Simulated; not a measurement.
# Inequivalent k-points of a Γ-centred 6×6×6 mesh in zinc-blende InSb

## Problem

InSb crystallises in the zinc-blende structure (space group F-43m), with one In and one Sb atom in the primitive cell. Its gap is narrow and direct at Γ, and its conduction electrons are light, so calculations for infrared detectors or Hall sensors soon call for dense k-meshes. The cost of a ground-state run is close to proportional to the number of k-points treated, and symmetry decides how many of them need treating.

Take a Γ-centred mesh on the primitive reciprocal cell, with the crystal undistorted and non-magnetic.

| quantity | symbol | value | unit | origin |
| --- | --- | --- | --- | --- |
| divisions along reciprocal vector 1 | $n_1$ | 6 | – | setting of the run |
| divisions along reciprocal vector 2 | $n_2$ | 6 | – | setting of the run |
| divisions along reciprocal vector 3 | $n_3$ | 6 | – | setting of the run |
| order of the point group | $∣P∣$ | 24 | – | from the space group |
| order of the group acting on k (point group with k → −k added) | $∣G∣$ | 48 | – | from the space group |
| mesh points with k ≡ −k | $F(I)$ | 8 | – | 2 for each even division and 1 for each odd one, multiplied |

(a) Find a lower bound on the number of inequivalent k-points by dividing the mesh among the symmetry operations.

(b) Find how many mesh points each kind of operation leaves in place, and from this the exact number of inequivalent points.

(c) By what factor does symmetry reduce the work, and what share of the ideal factor is this?

(d) How many points remain if a distortion leaves time reversal as the only symmetry?

## Solution

### Symmetry of the band energies

Each operation $R$ of the point group leaves the band energies unchanged, and in a non-magnetic crystal time reversal does the same for $\mathbf k\to-\mathbf k$:

$$E_n(R\mathbf k)=E_n(\mathbf k),\qquad E_n(-\mathbf k)=E_n(\mathbf k).$$

The second relation survives the strong spin–orbit coupling of InSb: the state at $-\mathbf k$ has reversed spin but the same energy. Since zinc blende has no inversion centre, $\mathbf k\to-\mathbf k$ is not already in the point group, and adding it doubles the order from 24 to $|G|=48$.

### (a) The bound from general points

The mesh holds

$$N=n_1n_2n_3=6\times6\times6=216$$

points. A point in general position has $|G|$ distinct images, and no point has more. The number of inequivalent points is therefore at least

$$\frac{N}{|G|}=\frac{216}{48}=4.50,$$

which means at least five, since the count is a whole number.

### (b) Points that stay in place

Points on axes and mirror planes have fewer images. So do points on the zone faces that an operation moves by exactly a reciprocal-lattice vector, because $\mathbf k$ and $\mathbf k+\mathbf G$ are the same point.

To count them all, consider the pairs $(R,\mathbf k)$ for which $R\mathbf k\equiv\mathbf k$. A point with $s$ distinct images is left in place by $|G|/s$ operations, so each set of $s$ equivalent points contributes $|G|$ pairs. Dividing the number of pairs by $|G|$ gives the number of sets, which is Burnside's lemma:

$$N_{irr}=\frac{1}{|G|}\sum_R F(R),$$

where $F(R)$ is the number of mesh points that $R$ leaves in place.

In units of $2\pi/a$, the reciprocal basis is $\mathbf b_1=(-1,1,1)$, $\mathbf b_2=(1,-1,1)$, $\mathbf b_3=(1,1,-1)$. A mesh point is $\mathbf k=(m_1\mathbf b_1+m_2\mathbf b_2+m_3\mathbf b_3)/6$, with each $m_i$ running from 0 to 5. One operation of each type then gives these conditions, all modulo 6:

- **Mirror** exchanging $x$ and $y$: $m_1=m_2$. Mirror $z\to-z$: $m_1+m_2=m_3$. Either way two indices stay free, which gives 36 points.
- **Twofold rotation** about $z$: $2m_3=0$ and $m_1=m_2-m_3$, which gives 12 points. Half lie on the axis through Γ, and half on a parallel line through X on the zone face. The rotation $(x,y,z)\to(y,x,-z)$ requires $2m_1=2m_2=m_3$, again 12 points.
- **Inversion**: $2m_i=0$ for each index, so each is 0 or 3, which gives 8 points.
- **Fourfold rotation** about $z$: $m_1=m_2$ and $m_3=0$, which gives 6 points.
- **Threefold rotation** about the cube diagonal: $m_1=m_2=m_3$, which gives 6 points.
- **Fourfold rotoinversion** about $z$: $m_1=-m_2$, $m_3=2m_2$ and $4m_2=0$, which gives 2 points.
- **Threefold rotoinversion**: $m_2=-m_1$, $m_3=m_1$ and $2m_1=0$, which gives 2 points.

Operations that differ only in the choice of equivalent axis or plane have the same count.

operations of G on this mesh, gathered by kind and by the number of mesh points that each leaves in place (from the rotation matrices in the basis of the cell: F counts the solutions of (Rᵀ − 1)k = integer vector on the mesh):

| kind of operation | number of operations | fixed points F of each | product |
| --- | --- | --- | --- |
| identity | 1 | 216 | 216 |
| mirror | 9 | 36 | 324 |
| twofold rotation | 9 | 12 | 108 |
| inversion | 1 | 8 | 8 |
| fourfold rotation | 6 | 6 | 36 |
| threefold rotation | 8 | 6 | 48 |
| fourfold rotoinversion | 6 | 2 | 12 |
| threefold rotoinversion | 8 | 2 | 16 |

The last column adds up to $\sum_R F(R)=768$, so that

$$N_{irr}=\frac{768}{48}=16.$$

The identity alone reproduces the rough estimate. The nine mirrors add $324/48\approx6.8$, more than the identity itself and more than half of what the rough division misses.

### (c) The saving

The work falls by the factor

$$\frac{N}{N_{irr}}=\frac{216}{16}=13.5,$$

whereas a mesh made only of general points would save a factor of 48. The share reached is

$$\eta=\frac{13.5}{48}=0.28.$$

### (d) Time reversal alone

If only $\mathbf k\to-\mathbf k$ remains, the group has two members, the identity and the inversion of $\mathbf k$, and the lemma gives

$$N_{TR}=\frac{N+F(I)}{2}=\frac{216+8}{2}=112.$$

This is seven times the count for the undistorted crystal. A strain of general direction, or a general displacement of one atom against the other, has this effect. Magnetic order can remove time reversal as well, and the count can then rise to the full mesh.

### Comparison with the program's reduction

| step | symbol | value | unit |
| --- | --- | --- | --- |
| points in the mesh | $N$ | 216 | – |
| rough estimate | $N/∣G∣$ | 4.50 | – |
| sum of the products | $\sum_R F(R)$ | 768 | – |
| irreducible k-points | $N_{irr}$ | 16 | – |
| saving against the full mesh | $N/N_{irr}$ | 13.5 | – |
| share of the ideal saving that is reached | $\eta$ | 0.28 | – |
| count with time reversal alone | $N_{TR}$ | 112 | – |

| quantity | this estimate | held against | unit | estimate less reference |
| --- | --- | --- | --- | --- |
| irreducible k-points, against the number that the program reduced the mesh to | 16 | 16 (a) | – | 0 |
| rough estimate, against the same number | 4.50 | 16 (a) | – | −11.5 (−72 %) |

(a) Full calculation: unnamed code, DFT, PBE, plane waves, PAW; PAW set soft_1.

The reference is the number of points to which a density-functional program reduced the same mesh. The exact count must match it if both use the same group, so the agreement checks the list of operations and the counting. The functional and the PAW set play no part in it. The rough division falls far short because no point of so coarse a mesh is in general position: only 24 points lie off all nine mirror planes, too few for a set of 48 distinct images.

### What the count depends on

No input here carries a measurement error. The count is exact as long as the structure in the calculation keeps the full symmetry, and the input that governs its size is the number of divisions $n$ along each reciprocal vector.

The conditions in (b) show how it scales. The identity contributes $n^3$ to the sum and the nine mirrors $9n^2$. The rotations contribute terms proportional to $n$ when $n$ is even, and the inversion and rotoinversions only a bounded number. Weighting the exponents 3, 2, 1 and 0 by the products in the table shows that near $n=6$ the count grows roughly as $n^2$. The identity overtakes the mirrors only beyond $n=9$. For much denser meshes the count approaches $n^3/48$, and the saving approaches its ideal factor.

Cost of the run (SCF and bands, PBE, InSb, 2 atoms, k-mesh 6×6×6, cutoff 420 eV): 9.6 s of wall time on 1 × NVIDIA H100 80GB HBM3 (shared by up to 6 runs) with 3 threads of AMD EPYC 7R13 (Zen 3), shared host.

[Starting structures of one or more of these runs were taken from the Crystallography Open Database.]
